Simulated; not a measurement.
# Cost against accuracy in the optics of SrPd2N2 (model structure), part 2 of 2

How far do the settings move the optical read-outs of SrPd2N2 (model structure)? The structure is a model built here, which may or may not match a known phase. It was built so: All P replaced by N in the I4/mmm structure of SrP2Pd2.

DFT, PBE, plane-wave PAW, default files, scalar-relativistic, independent-particle optical response without local fields.

So far. Step 5 (Functional PBEsol): The conductivity's main peak above 1 eV goes from 22.6 to 22.5 eV and the Drude plasma energy along the first axis goes from 3.55 to 3.61 eV, at about the same cost.

## 6. Volume, -10 %

Deforming the cell changes overlaps and with them gaps and oscillator strengths.

This step: DFT, PBE, plane-wave PAW, default files, scalar-relativistic, independent-particle optical response without local fields.

The input, input.yaml:

```yaml
crystal:
  lattice:
    - [-1.8887525129, 1.8887525129, 5.1701873558]
    - [1.8887525129, -1.8887525129, 5.1701873558]
    - [1.8887525129, 1.8887525129, -5.1701873558]
  atoms:
    - { symbol: Pd, position: [0.25, 0.75, 0.5] }
    - { symbol: Pd, position: [0.75, 0.25, 0.5] }
    - { symbol: Sr, position: [0.0, 0.0, 0.0] }
    - { symbol: "N", position: [0.5560568179, 0.5560568179, 0.0] }
    - { symbol: "N", position: [0.4439431821, 0.4439431821, 0.0] }
kpoints:
  mp_grid: { grid: [11, 11, 11] }
scf:
  occupations: { method: fermi_dirac, width: 0.1 }
hamiltonian:
  xc: pbe
  pseudopotentials: { kind: paw }
output:
  optics:
    e_range: [0, 30]
    de: 0.05
    sigma: 0.1
    drude_damping: 0.05
    nscf_kmesh: { grid: [12, 12, 12] }
    bands: auto
```

Started as:

```bash
$ dft run input.yaml --threads 2 --pin off --max-ram 5120MiB --backend cpu --events-out ev --progress --plain --runs-dir out
```

Numbers of over 12 decimals in the logs are rounded to 6 here.

The program printed:

```text
[...]
Crystal: 5 atoms, lattice volume = 73.776 Å³
Basis set: ecut = 420 eV, 1453 PW (Γ), FFT grids on a1+a3, a2+a3, a3
Bands: 34, of which v1, the nominal top of the filled ones, is band 28 counted from 1 (27 counted from 0)
[...]
k-points: 126 of 1331
[...]
SCF 1 converged in 11 iterations: F = -18257.152375 eV  dr2 = 3.89e-12
[...]
SCF converged after 11 iterations
Free energy (F): -18257.152375 eV
[...]
Fermi energy:    14.009911 eV
[...]
(head of the table of spectra)
# intraband_term = drude
# n_periodic_directions = 3
[...]
# eps1_interband_at_0_completed(xx yy zz) = 127.142465 127.142465 95.169190
# k_sum = mesh_cells
# eps2_relative_error = 0.0020
# drude_weight_relative_error = 0.0068
# eps1_interband_at_0_relative_error = 0.0037
# f_sum_interband_n_eff(xx yy zz) = 44.503007 44.503007 45.129126
# f_sum_interband_n_eff_momentum_only(xx yy zz) = 35.182289 35.182289 34.369812
# fermi_ev = 14.011593
# fermi_mp_grid = 12 12 12
# fermi_mp_shift = 0 0 0
# occupation_method = fermi_dirac
# smearing_width_ev = 1e-1
# drude_damping_ev = 5e-2
[...]
# drude_plasma_energy_ev(xx yy zz) = 3.724160 3.724160 3.683164
# f_sum_intraband_n_eff(xx yy zz) = 0.742093 0.742093 0.725845
# f_sum_n_eff(xx yy zz) = 45.245100 45.245100 45.854971 of n_electrons = 56.000000
```

Elapsed: 5.2 min, on 2 threads of Arm Neoverse V2, shared host; peak memory 2.9 GiB; 8.3 min of CPU time.

This step gave:

* main peak of the optical conductivity above 1 eV, first axis: 22.86 eV
* Drude plasma energy, first axis: 3.724 eV
* bands summed: 121
* spectra valid up to: 53.6516 eV
* electrons in the f-sum: 45.25

The atoms keep their fractional positions in the strained cell; they aren't relaxed.

The Im ε, E ∥ x or y has structure finer than the step of the table below, so its rows give means over 1 eV, whole bins alone (the curve runs from 0.3 to 30 eV). Peaks (eV: height): base run 2.5: 16.6, 12.2: 3.75, 22.6: 3.85.

The runs together, line E ∥ x or y. Table of Im ε, E ∥ x or y by photon energy; means over each step:

```tsv
photon energy (eV)	base run	volume, -10 %
1	25.9	29.8
2	12.4	11.0
3	7.34	10.5
4	3.62	4.06
5	2.38	3.08
6	2.40	2.53
7	2.09	2.33
8	1.68	2.05
9	1.30	1.57
10	1.54	1.27
11	2.43	2.09
12	2.79	2.26
13	1.82	3.11
14	1.45	1.92
15	1.08	1.56
16	1.09	1.22
17	1.13	1.32
18	1.25	1.42
19	1.26	1.54
20	1.64	1.69
21	1.76	1.92
22	1.96	1.92
23	2.47	2.81
24	1.99	1.94
25	1.23	1.70
26	0.955	1.14
27	0.797	1.01
28	0.724	0.831
29	0.727	0.733
```

The conductivity's main peak above 1 eV goes from 22.6 to 22.9 eV and the Drude plasma energy along the first axis goes from 3.55 to 3.72 eV, at about the same cost.

## 7. Bands of the ground state alone

Transitions reach only as high as the empty bands summed, and the bands left out also lower the static response.

input.yaml, as its differences from that of step 6:

```diff
@@ -2,5 +2,5 @@
   lattice:
-    - [-1.8887525129, 1.8887525129, 5.1701873558]
-    - [1.8887525129, -1.8887525129, 5.1701873558]
-    - [1.8887525129, 1.8887525129, -5.1701873558]
+    - [-1.9562644013, 1.9562644013, 5.3549914046]
+    - [1.9562644013, -1.9562644013, 5.3549914046]
+    - [1.9562644013, 1.9562644013, -5.3549914046]
   atoms:
@@ -15,2 +15,3 @@
   occupations: { method: fermi_dirac, width: 0.1 }
+  n_extra_bands: 17
 hamiltonian:
@@ -25,2 +26,2 @@
     nscf_kmesh: { grid: [12, 12, 12] }
-    bands: auto
+    bands: scf
```

The program printed:

```text
[...]
Crystal: 5 atoms, lattice volume = 81.974 Å³
Basis set: ecut = 420 eV, 1613 PW (Γ), FFT grids on a1+a3, a2+a3, a3
Bands: 45, of which v1, the nominal top of the filled ones, is band 28 counted from 1 (27 counted from 0)
[...]
k-points: 126 of 1331
[...]
SCF 1 converged in 11 iterations: F = -18257.446853 eV  dr2 = 7.86e-12
[...]
SCF converged after 11 iterations
Free energy (F): -18257.446853 eV
[...]
Fermi energy:    12.185321 eV
[...]
(head of the table of spectra)
# intraband_term = drude
# n_periodic_directions = 3
[...]
# k_sum = mesh_cells
# eps2_relative_error = 0.0025
# drude_weight_relative_error = 0.0141
# eps1_interband_at_0_relative_error = 0.0064
# f_sum_interband_n_eff(xx yy zz) = 20.200453 20.200453 21.460470
# f_sum_interband_n_eff_momentum_only(xx yy zz) = 19.562992 19.562992 19.110286
# fermi_ev = 12.186836
# fermi_mp_grid = 12 12 12
# fermi_mp_shift = 0 0 0
# occupation_method = fermi_dirac
# smearing_width_ev = 1e-1
# drude_damping_ev = 5e-2
[...]
# drude_plasma_energy_ev(xx yy zz) = 3.551294 3.551294 3.345534
# f_sum_intraband_n_eff(xx yy zz) = 0.749778 0.749778 0.665411
# f_sum_n_eff(xx yy zz) = 20.950231 20.950231 22.125882 of n_electrons = 56.000000
# n_bands = 45
```

Elapsed: 2.4 min, on 2 threads; peak memory 2.3 GiB; 3.5 min of CPU time.

Numbers from this step:

| Quantity | Value |
| --- | --- |
| main peak of the optical conductivity above 1 eV, first axis | 12.13 eV |
| Drude plasma energy, first axis | 3.551 eV |
| bands summed | 45 |
| spectra valid up to | 12.98 eV |
| program's estimate of the k-sum error in Im epsilon | 0.25 % |
| electrons in the f-sum | 20.95 |

The runs together, line E ∥ x or y. Table of Im ε, E ∥ x or y by photon energy; read off at these points:

```tsv
photon energy (eV)	base run	bands of the ground state alone
1.0	21.9	21.9
2.0	12.0	12.0
2.4	16.3	16.3
3.0	6.33	6.33
4.0	4.15	4.15
5.0	2.63	2.63
6.0	2.31	2.31
7.0	1.94	1.94
8.0	1.49	1.49
9.0	1.23	1.23
10.0	1.46	1.46
11.0	2.58	2.58
12.0	3.09	3.09
12.2	3.53	3.54
13.0	1.83	-
14.0	1.81	-
15.0	1.12	-
16.0	1.09	-
17.0	1.06	-
18.0	1.29	-
19.0	1.24	-
20.0	1.69	-
21.0	1.72	-
22.0	1.85	-
22.6	3.82	-
23.0	1.86	-
24.0	2.00	-
25.0	1.06	-
26.0	0.964	-
27.0	0.799	-
28.0	0.707	-
29.0	0.742	-
30.0	0.599	-
```

The Drude plasma energy along the first axis stays at 3.55 eV, in 43 % of the base run's time.

## 8. The ladder

Missteps, static runs and runs along another axis are left out of this table.

Times are for 2 threads of Arm Neoverse V2, shared host. Results by setting:

```tsv
no.	run	Drude plasma energy, first axis (eV)	time	memory (GiB)
1	spectrum	3.551	5.5 min	3.1
2	functional PBEsol	3.608	5.4 min	3.1
3	volume, -10 %	3.724	5.2 min	2.9
4	bands of the ground state alone	3.551	2.4 min	2.3
```

## 9. Summary of results

- main peak of the optical conductivity above 1 eV, first axis: 22.6 eV
- Drude plasma energy, first axis: 3.55 eV

What this shows: The Drude plasma energy along the first axis moves most in “volume, -10 %” (+5 %) and “functional PBEsol” (+2 %). It changes by under 1 % in “bands of the ground state alone”. Along x the bare Drude plasma energy is 3.6 eV; Re ε first rises through zero at 1.76 eV, far lower, because interband transitions screen the carriers. Im ε is 10 there, so the loss peak at that energy is weak. Across the runs of step 8 the Drude plasma energy, first axis runs from 3.55 eV (spectrum) to 3.72 eV (volume, -10 %), while the wall time spans a factor of 2.3. In the base run ε includes the program's bounded estimate of what the bands above those summed add. The carriers' damping of 0.05 eV is typed, not computed; at 0.8 eV the carriers give 4 % of Im ε along the first axis; the rest comes from the sum over bands, which at low energy also holds close bands and the noise of the mesh. The cell grew by 26 % in the relaxation, which can come from the guessed start or, where layers or molecules are weakly bound, from the missing dispersion term; a larger cell lowers ε. The Fermi-Dirac width of 0.1 eV acts as an electron temperature of 1200 K in the carriers' term. Besides steps told in other documents, this task had 1 step that ran out of time; those not told in a step above aren't shown.

[Logs are printed without paths, hosts, clocks, repeated set-up lines and the standing remarks that a program may print on its own settings, such as how far it seeks lower states.]

[Hosts, paths, dates, database ids (printed as entryN), source tags and the programs' standing remarks are cut or masked in the printed files.]
